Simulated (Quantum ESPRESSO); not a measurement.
# InP (F-43m): potentials for phonons, part 2 of 3

Wanted: the same phonon run on InP (F-43m) at several levels.

Quantum ESPRESSO 7.5; DFT LDA, scalar-relativistic, plane waves, PseudoDojo norm-conserving pseudopotentials.

So far. Step 2 (A probe with smearing): A gap of 0.48 eV opens on this mesh, so the crystal is taken as an insulator; the start stands at -1.4 GPa. Step 4 (Self-consistent run for the response): The cell stands at 0.0030 GPa, close enough for phonons. The relaxed cell has a = 5.823 Å (conventional setting).

The database entry behind the starting cell differs from later determinations by our own check (0.1 to 0.3 % short, probably kX units), so it need not match the best structure at ambient conditions.

### 5. Zone-centre response

At q = 0 one unit cell holds all displacements; symmetry groups them into irreducible representations that are solved one by one. The response to a field gives ε∞ and the Born charges, which polar modes need.

Contents of ph.in:

```
phonons
&INPUTPH
  prefix = 'x'
  outdir = './tmp'
  fildyn = 'g.dyn'
  tr2_ph = 1.0d-18
  epsil  = .true.
/
0.000000000000 0.000000000000 0.000000000000
```

The run is started by

```bash
> OMP_NUM_THREADS=1 mpirun -n 4 ph.x -nk 4 -in ph.in > ph.out
```

Output:

```text
[banners, grids, parts of the stress and lines that vanish by symmetry left out]
[banner, memory and clock lines left out]
Program PHONON v.7.5

     ./tmp/x.save/

     IMPORTANT: XC functional enforced from input :
     Exchange-correlation= PW
                           (   1   4   0   0   0   0   0)
     Any further DFT definition will be discarded
     Please, verify this is what you really want

     G-vector sticks info

     Reading collected, re-writing distributed wavefunctions in ./tmp/

     Number and degeneracy of irreps per q-point
       N         xq(1)         xq(2)         xq(3)   N irreps
       1   0.000000000   0.000000000   0.000000000       2
        3   3

     Calculation of q =    0.0000000   0.0000000   0.0000000

     phonons

     bravais-lattice index     =            0
     lattice parameter (alat)  =       7.7804  a.u.
     unit-cell volume          =     333.0308 (a.u.)^3
     number of atoms/cell      =            2
     number of atomic types    =            2
     kinetic-energy cut-off    =      70.0000  Ry
     charge density cut-off    =     280.0000  Ry
     convergence threshold     =      1.0E-18
     beta                      =       0.7000
     number of iterations used =            4
     Exchange-correlation= PW
                           (   1   4   0   0   0   0   0)

     celldm(1)=    7.78036  celldm(2)=    0.00000  celldm(3)=    0.00000
     celldm(4)=    0.00000  celldm(5)=    0.00000  celldm(6)=    0.00000

     crystal axes: (cart. coord. in units of alat)
               a(1) = ( -0.7071  0.0000  0.7071 )
               a(2) = (  0.0000  0.7071  0.7071 )
               a(3) = ( -0.7071  0.7071  0.0000 )

     reciprocal axes: (cart. coord. in units 2 pi/alat)
               b(1) = ( -0.7071 -0.7071  0.7071 )
               b(2) = (  0.7071  0.7071  0.7071 )
               b(3) = ( -0.7071  0.7071 -0.7071 )

     Atoms inside the unit cell:

     Cartesian axes

     site n.  atom      mass           positions (alat units)
        1  In    114.8180   tau(    1) = (    0.00000    0.00000    0.00000  )
        2  P      30.9738   tau(    2) = (   -0.35355    0.35355    0.35355  )

     Computing dynamical matrix for
                    q = (   0.0000000   0.0000000   0.0000000 )

     25 Sym.Ops. (with q -> -q+G )

     G cutoff =  429.3366  (  26301 G-vectors)     FFT grid: ( 45, 45, 45)
     number of k points=    72
                       cart. coord. in units 2pi/alat
        k(    1) = (   0.0000000   0.0000000   0.0000000), wk =   0.0011574
        k(    2) = (  -0.0589256   0.0589256  -0.0589256), wk =   0.0092593
        k(    3) = (  -0.1178511   0.1178511  -0.1178511), wk =   0.0092593
        [... further k-points left out ...]

     PseudoPot. # 1 for In read from file:
     ./pseudo/In.upf
     Pseudo is Norm-conserving + core correction, Zval = 13.0
     Using radial grid of 1894 points,  6 beta functions with:
                l(1) =   0
                l(2) =   0
                l(3) =   1
                l(4) =   1
                l(5) =   2
                l(6) =   2

     PseudoPot. # 2 for P  read from file:
     ./pseudo/P.upf
     Pseudo is Norm-conserving + core correction, Zval =  5.0
     Using radial grid of 1298 points,  6 beta functions with:
                l(1) =   0
                l(2) =   0
                l(3) =   1
                l(4) =   1
                l(5) =   2
                l(6) =   2

     Mode symmetry, T_d (-43m)  point group:

     Electric field:
     Dielectric constant
     Born effective charges as d Force / d E

     Atomic displacements:
     There are    2 irreducible representations

     Representation     1      3 modes -  To be done

     Representation     2      3 modes -  To be done

     Alpha used in Ewald sum =   2.8000

     Electric Fields Calculation

      iter #   1   av.it.:   8.6
      thresh= 1.000E-02 alpha_mix =  0.700 |ddv_scf|^2 =  1.848E-07

      iter #   2   av.it.:  15.7
      thresh= 4.299E-05 alpha_mix =  0.700 |ddv_scf|^2 =  1.802E-08

      iter #   3   av.it.:  15.8
      thresh= 1.342E-05 alpha_mix =  0.700 |ddv_scf|^2 =  2.637E-10

      iter #   4   av.it.:  16.3
      thresh= 1.624E-06 alpha_mix =  0.700 |ddv_scf|^2 =  4.241E-11

      iter #   5   av.it.:  15.7
      thresh= 6.513E-07 alpha_mix =  0.700 |ddv_scf|^2 =  8.166E-13

      iter #   6   av.it.:  15.3
      thresh= 9.037E-08 alpha_mix =  0.700 |ddv_scf|^2 =  1.116E-14

      iter #   7   av.it.:  15.6
      thresh= 1.056E-08 alpha_mix =  0.700 |ddv_scf|^2 =  2.369E-16

      iter #   8   av.it.:  15.9
      thresh= 1.539E-09 alpha_mix =  0.700 |ddv_scf|^2 =  4.441E-19

     End of electric fields calculation

          Dielectric constant in cartesian axis

          (      13.169904126       0.000000000      -0.000000000 )
          (       0.000000000      13.169904126       0.000000000 )
          (      -0.000000000       0.000000000      13.169904126 )

          Effective charges (d Force / dE) in cartesian axis without acoustic sum rule applied (asr)

           atom    1  In    Mean Z*:        2.46911
      Ex  (        2.46911       -0.00000        0.00000 )
      Ey  (       -0.00000        2.46911        0.00000 )
      Ez  (        0.00000        0.00000        2.46911 )
           atom    2  P     Mean Z*:       -2.49186
      Ex  (       -2.49186       -0.00000       -0.00000 )
      Ey  (       -0.00000       -2.49186       -0.00000 )
      Ez  (       -0.00000        0.00000       -2.49186 )

          Effective charges Sum: Mean:       -0.02274
             -0.02274       -0.00000       -0.00000
             -0.00000       -0.02274        0.00000
             -0.00000        0.00000       -0.02274

          Effective charges (d Force / dE) in cartesian axis with asr applied:
           atom    1  In    Mean Z*:        2.48049
      E*x (        2.48049       -0.00000        0.00000 )
      E*y (       -0.00000        2.48049        0.00000 )
      E*z (        0.00000        0.00000        2.48049 )
           atom    2  P     Mean Z*:       -2.48049
      E*x (       -2.48049        0.00000       -0.00000 )
      E*y (        0.00000       -2.48049       -0.00000 )
      E*z (       -0.00000       -0.00000       -2.48049 )

     Representation #   1 modes #   1   2   3

     Self-consistent Calculation

      iter #   1   av.it.:   7.0
      thresh= 1.000E-02 alpha_mix =  0.700 |ddv_scf|^2 =  5.447E-08

      iter #   2   av.it.:  15.9
      thresh= 2.334E-05 alpha_mix =  0.700 |ddv_scf|^2 =  6.547E-09

      iter #   3   av.it.:  15.8
      thresh= 8.091E-06 alpha_mix =  0.700 |ddv_scf|^2 =  8.644E-11

      iter #   4   av.it.:  16.2
      thresh= 9.297E-07 alpha_mix =  0.700 |ddv_scf|^2 =  1.095E-11

      iter #   5   av.it.:  15.9
      thresh= 3.310E-07 alpha_mix =  0.700 |ddv_scf|^2 =  3.899E-14

      iter #   6   av.it.:  15.7
      thresh= 1.975E-08 alpha_mix =  0.700 |ddv_scf|^2 =  2.942E-16

[...]
End of self-consistent calculation

     Convergence has been achieved

     Representation #   2 modes #   4   5   6

     Self-consistent Calculation

[...]
iter #   3   av.it.:  16.1
      thresh= 7.661E-05 alpha_mix =  0.700 |ddv_scf|^2 =  4.239E-10

      iter #   4   av.it.:  16.2
      thresh= 2.059E-06 alpha_mix =  0.700 |ddv_scf|^2 =  7.946E-12

      iter #   5   av.it.:  15.4
      thresh= 2.819E-07 alpha_mix =  0.700 |ddv_scf|^2 =  7.437E-13

      iter #   6   av.it.:  16.0
      thresh= 8.624E-08 alpha_mix =  0.700 |ddv_scf|^2 =  3.707E-15

      iter #   7   av.it.:  15.5
      thresh= 6.089E-09 alpha_mix =  0.700 |ddv_scf|^2 =  1.097E-16

      iter #   8   av.it.:  16.0
      thresh= 1.048E-09 alpha_mix =  0.700 |ddv_scf|^2 =  1.702E-18

      iter #   9   av.it.:  15.7
      thresh= 1.304E-10 alpha_mix =  0.700 |ddv_scf|^2 =  6.958E-20

     End of self-consistent calculation

     Convergence has been achieved

     Number of q in the star =    1
     List of q in the star:
          1   0.000000000   0.000000000   0.000000000

          Dielectric constant in cartesian axis

          (      13.169904126       0.000000000      -0.000000000 )
          (       0.000000000      13.169904126       0.000000000 )
          (      -0.000000000       0.000000000      13.169904126 )

          Effective charges (d Force / dE) in cartesian axis without acoustic sum rule applied (asr)

           atom    1  In    Mean Z*:        2.46911
      Ex  (        2.46911       -0.00000        0.00000 )
      Ey  (       -0.00000        2.46911        0.00000 )
      Ez  (        0.00000        0.00000        2.46911 )
           atom    2  P     Mean Z*:       -2.49186
      Ex  (       -2.49186       -0.00000       -0.00000 )
      Ey  (       -0.00000       -2.49186       -0.00000 )
      Ez  (       -0.00000        0.00000       -2.49186 )

          Effective charges Sum: Mean:       -0.02274
             -0.02274       -0.00000       -0.00000
             -0.00000       -0.02274        0.00000
             -0.00000        0.00000       -0.02274

          Effective charges (d Force / dE) in cartesian axis with asr applied:
           atom    1  In    Mean Z*:        2.48049
      E*x (        2.48049       -0.00000        0.00000 )
      E*y (       -0.00000        2.48049        0.00000 )
      E*z (        0.00000        0.00000        2.48049 )
           atom    2  P     Mean Z*:       -2.48049
      E*x (       -2.48049        0.00000       -0.00000 )
      E*y (        0.00000       -2.48049       -0.00000 )
      E*z (       -0.00000       -0.00000       -2.48049 )

     Diagonalizing the dynamical matrix

     q = (    0.000000000   0.000000000   0.000000000 )

 **************************************************************************
     freq (    1) =      -0.019090 [THz] =      -0.636788 [cm-1]
     freq (    2) =      -0.019090 [THz] =      -0.636788 [cm-1]
     freq (    3) =      -0.019090 [THz] =      -0.636788 [cm-1]
     freq (    4) =       9.119537 [THz] =     304.194999 [cm-1]
     freq (    5) =       9.119537 [THz] =     304.194999 [cm-1]
     freq (    6) =       9.119537 [THz] =     304.194999 [cm-1]
 **************************************************************************

     Mode symmetry, T_d (-43m)  point group:

     freq (   1-   3) =         -0.6  [cm-1]   --> T_2  G_15 P_4   I+R
     freq (   4-   6) =        304.2  [cm-1]   --> T_2  G_15 P_4   I+R
```

Elapsed: 7.2 min, on 4 MPI ranks of Arm Neoverse V1, shared host.

Numbers from this step:

```
miss of the charge sum rule                                       : 0.02275 e
largest acoustic frequency at the zone centre before the sum rule : -0.64 cm⁻¹
highest optical zone-centre mode (no LO-TO term)                  : 304.2 cm⁻¹
lowest optical zone-centre mode                                   : 304.2 cm⁻¹
mean high-frequency dielectric constant                           : 13.17
largest Born charge in size (third of the trace)                  : 2.492 e
```

Born charge (rows field, columns displacement), before the sum rule (e), principal values of the symmetric part by kind of site:

| atom | atoms with these values | low | middle | high | mean |
| --- | --- | --- | --- | --- | --- |
| In1 | 1 | 2.47 | 2.47 | 2.47 | 2.47 |
| P2 | 1 | -2.49 | -2.49 | -2.49 | -2.49 |

In full for P2:

```
-2.49  0.00  0.00
 0.00 -2.49  0.00
 0.00  0.00 -2.49
```

High-frequency dielectric tensor:

```
13.17  0.00  0.00
 0.00 13.17  0.00
 0.00  0.00 13.17
```

The acoustic modes at Γ come out as far as 0.6 cm⁻¹ from zero, where they should vanish, a small numerical error; the Born charges miss their sum rule by 0.023 e, which is fair.

### 6. Modes with the sum rule

A rigid shift of the crystal must cost nothing, but grids and finite bases break this; the acoustic sum rule is imposed before the matrix is diagonalised again. With Born charges the intensities follow, and the static dielectric tensor.

Contents of dynmat.in:

```
&INPUT
  fildyn = 'g.dyn'
  asr    = 'simple'
  fileig = 'dynmat.eig'
  lperm  = .true.
/
```

The run is started by

```bash
> dynmat.x -in dynmat.in > dynmat.out
```

Output:

```text
[banner, memory and clock lines left out]
Program DYNMAT v.7.5

     Reading Dynamical Matrix from file g.dyn
     ...Force constants read
     ...epsilon and Z* read
     A direction for q was not specified:TO-LO splitting will be absent

     Polarizability (A^3 units)
     multiply by 0.197760 for Clausius-Mossotti correction
        47.793091    0.000000   -0.000000
         0.000000   47.793091    0.000000
        -0.000000    0.000000   47.793091

     IR activities are in (D/A)^2/amu units

# mode   [cm-1]    [THz]      IR
    1      0.00    0.0000    0.0000
    2      0.00    0.0000    0.0000
    3      0.00    0.0000    0.0000
    4    304.19    9.1195    5.8193
    5    304.19    9.1195    5.8193
    6    304.19    9.1195    5.8193

Electronic dielectric permittivity tensor (relative, adimensional)
        13.169904    0.000000   -0.000000
         0.000000   13.169904    0.000000
        -0.000000    0.000000   13.169904

 ... with zone-center polar mode contributions
        15.887809    0.000000    0.000000
         0.000000   15.887809    0.000000
         0.000000    0.000000   15.887809
```

Wall time 0.45 s (1 thread).

This step gave:

```
mean static dielectric constant : 15.89
```

Unit eigenvectors of the mass-weighted matrix after the sum rule; no LO-TO term. Modes at Γ, with each element's share of the kinetic energy:

| mode | frequency (cm⁻¹) | symmetry | In % | P % |
| --- | --- | --- | --- | --- |
| 1 | 0.0 | acoustic | 79 | 21 |
| 2 | 0.0 | acoustic | 79 | 21 |
| 3 | 0.0 | acoustic | 79 | 21 |
| 4 | 304.2 | T2 | 21 | 79 |
| 5 | 304.2 | T2 | 21 | 79 |
| 6 | 304.2 | T2 | 21 | 79 |

Displacements in mode 5 (304.2 cm⁻¹), the largest set to 1:
```
In1  0.00  0.00 -0.27
P2   0.00  0.00  1.00
```

Degenerate modes summed, no LO-TO term. Lines of the infrared spectrum (strongest = 100):

| position (cm⁻¹) | lines merged | label | IR intensity, relative |
| --- | --- | --- | --- |
| 304 | 3 | T2 | 100 |

Static dielectric tensor (ions relaxed, fixed cell):

```
15.89  0.00  0.00
 0.00 15.89  0.00
 0.00  0.00 15.89
```

The rule moves no optical mode by more than 0.1 cm⁻¹.

### 7. The LO-TO splitting (1 0 0)

A longitudinal polar mode sets up a macroscopic field that stiffens it; the term hangs on the direction from which q goes to zero.

Contents of dynmat.in:

```
&INPUT
  fildyn = 'g.dyn'
  asr    = 'simple'
  fileig = 'dynmat.eig'
  q(1)   = 1.0
  q(2)   = 0.0
  q(3)   = 0.0
/
```

The run is started by

```bash
> dynmat.x -in dynmat.in > dynmat.out
```

Output:

```text
[banner, memory and clock lines left out]
Program DYNMAT v.7.5

     Reading Dynamical Matrix from file g.dyn
     ...Force constants read
     ...epsilon and Z* read

     Polarizability (A^3 units)
     multiply by 0.197760 for Clausius-Mossotti correction
        47.793091    0.000000   -0.000000
         0.000000   47.793091    0.000000
        -0.000000    0.000000   47.793091

     IR activities are in (D/A)^2/amu units

# mode   [cm-1]    [THz]      IR
    1     -0.00   -0.0000    0.0000
    2      0.00    0.0000    0.0000
    3      0.00    0.0000    0.0000
    4    304.19    9.1195    5.8193
    5    304.19    9.1195    5.8193
    6    334.11   10.0164    5.8193
```

Elapsed: 0.45 s, on 1 thread.

Read from the output:

* highest mode moved by the LO-TO term: 334.1 cm⁻¹

Zone-centre frequencies as printed; negative means imaginary. Modes:

| mode | frequency (cm⁻¹) |
| --- | --- |
| 1 | 0 |
| 2 | 0 |
| 3 | 0 |
| 4 | 304.2 |
| 5 | 304.2 |
| 6 | 334.1 |

The field moves one mode, from 304 to 334 cm⁻¹; the others stay.

### 8. Relaxing the cell and atoms, LDA, JTH PAW

Each level has its own equilibrium cell, and frequencies belong to that cell.

The potential files change with the level, under the same file names as before.

This step: DFT LDA, scalar-relativistic, plane waves, JTH PAW pseudopotentials (Quantum ESPRESSO 7.5).

Contents of relax.in:

```
&CONTROL
  calculation   = 'vc-relax'
  prefix        = 'x'
  outdir        = './tmp'
  pseudo_dir    = './pseudo'
  tprnfor       = .true.
  tstress       = .true.
  forc_conv_thr = 2.0d-05
  etot_conv_thr = 1.0d-07
  nstep         = 40
/
&SYSTEM
  ibrav       = 0
  nat         = 2
  ntyp        = 2
  ecutwfc     = 48
  ecutrho     = 240.0
  occupations = 'fixed'
  nbnd        = 11
/
&ELECTRONS
  conv_thr         = 1.0d-11
  mixing_beta      = 0.7
  electron_maxstep = 100
/
&IONS
/
&CELL
  press_conv_thr = 0.2
/
ATOMIC_SPECIES
 In    114.8180  In.upf
 P      30.9738  P.upf
CELL_PARAMETERS angstrom
    -2.911293196    0.000000000    2.911293196
     0.000000000    2.911293196    2.911293196
    -2.911293196    2.911293196    0.000000000
ATOMIC_POSITIONS crystal
 In     0.000000000   0.000000000   0.000000000
 P      0.250000000   0.250000000   0.250000000
K_POINTS automatic
 10 10 10 0 0 0
```

The run is started by

```bash
> OMP_NUM_THREADS=1 mpirun -n 4 pw.x -nk 4 -in relax.in > relax.out
```

Output:

```text
[banners, grids, parts of the stress and lines that vanish by symmetry left out]
[banner, memory and clock lines left out]
Program PWSCF v.7.5

[...]
kinetic-energy cutoff     =      48.0000  Ry
     charge density cutoff     =     240.0000  Ry
     scf convergence threshold =      1.0E-11
[...]
energy convergence thresh.=      1.0E-07
     force convergence thresh. =      2.0E-05
     press convergence thresh. =      2.0E-01
     Exchange-correlation= SLA PW NOGX NOGC
                           (   1   4   0   0   0   0   0)
[...]
24 Sym. Ops. (no inversion) found
[...]
number of k points=    47
[...]
End of self-consistent calculation
[...]
highest occupied, lowest unoccupied level (ev):     6.7754    7.3464
!    total energy              =    -453.63437518 Ry
[...]
convergence has been achieved in  11 iterations
[...]
charge density cutoff     =     240.0000  Ry
     scf convergence threshold =      1.0E-13
[...]
press convergence thresh. =      2.0E-01
     Exchange-correlation= SLA PW NOGX NOGC
                           (   1   4   0   0   0   0   0)
[...]
24 Sym. Ops. (no inversion) found
[...]
number of k points=    47
[...]
c_bands:  1 eigenvalues not converged
[...]
End of self-consistent calculation
[...]
highest occupied, lowest unoccupied level (ev):     6.7571    7.3204
!    total energy              =    -453.63437958 Ry
[...]
convergence has been achieved in  15 iterations
[...]
atom    1 type  1   force =     0.00000000    0.00000000    0.00000000
     atom    2 type  2   force =    -0.00000000   -0.00000000   -0.00000000
     Total force =     0.000000     Total SCF correction =     0.000000
[...]
total   stress  (Ry/bohr**3)                   (kbar)     P=       -0.02
[...]
XML data file, charge density, pseudopotentials, collected wavefunctions
```

The job ended after 36 s (4 MPI ranks; 2.4 min of CPU time).

Little changed from the start: no atom moved by 0.005 Å and no cell edge by 0.1 %.

This step gave:

```
volume per atom   : 24.71 Å³
pressure          : -0.002 GPa
gap on the k-mesh : 0.5633 eV
```

### 9. Self-consistent run for the response, LDA, JTH PAW

Contents of scf.in:

```
&CONTROL
  calculation = 'scf'
  prefix      = 'x'
  outdir      = './tmp'
  pseudo_dir  = './pseudo'
  tprnfor     = .true.
  tstress     = .true.
/
&SYSTEM
  ibrav       = 0
  nat         = 2
  ntyp        = 2
  ecutwfc     = 40.0
  ecutrho     = 200.0
  occupations = 'fixed'
  nbnd        = 11
/
&ELECTRONS
  conv_thr         = 1.0d-12
  mixing_beta      = 0.7
  electron_maxstep = 100
/
ATOMIC_SPECIES
 In    114.8180  In.upf
 P      30.9738  P.upf
CELL_PARAMETERS angstrom
    -2.912680495    0.000000000    2.912680495
     0.000000000    2.912680495    2.912680495
    -2.912680495    2.912680495    0.000000000
ATOMIC_POSITIONS crystal
 In     0.000000000   0.000000000   0.000000000
 P      0.250000000   0.250000000   0.250000000
K_POINTS automatic
 12 12 12 0 0 0
```

The run is started by

```bash
> OMP_NUM_THREADS=1 mpirun -n 4 pw.x -nk 4 -in scf.in > scf.out
```

Output:

```text
[banners, grids, parts of the stress and lines that vanish by symmetry left out]
[banner, memory and clock lines left out]
Program PWSCF v.7.5

[...]
kinetic-energy cutoff     =      40.0000  Ry
     charge density cutoff     =     200.0000  Ry
     scf convergence threshold =      1.0E-12
[...]
Exchange-correlation= SLA PW NOGX NOGC
                           (   1   4   0   0   0   0   0)
[...]
24 Sym. Ops. (no inversion) found
[...]
number of k points=    72
[...]
End of self-consistent calculation
[...]
highest occupied, lowest unoccupied level (ev):     6.7569    7.3200
!    total energy              =    -453.63353751 Ry
[...]
convergence has been achieved in  12 iterations
[...]
atom    1 type  1   force =     0.00000000    0.00000000   -0.00000000
     atom    2 type  2   force =    -0.00000000   -0.00000000    0.00000000
     Total force =     0.000000     Total SCF correction =     0.000000
[...]
total   stress  (Ry/bohr**3)                   (kbar)     P=       -3.96
[...]
XML data file, charge density, pseudopotentials, collected wavefunctions
```

Elapsed: 6.5 s, on 4 MPI ranks.

Read from the output:

```
pressure          : -0.3960 GPa
gap on the k-mesh : 0.5631 eV
```

[end of part 2 of 3]

[Host names and launcher messages were left out of these logs when they were recorded.]

[Logs are printed without paths, hosts, clocks, repeated set-up lines and the standing remarks that a program may print on its own settings, such as how far it seeks lower states.]

[Hosts, paths, dates, database ids (printed as entryN), source tags and the programs' standing remarks are cut or masked in the printed files.]
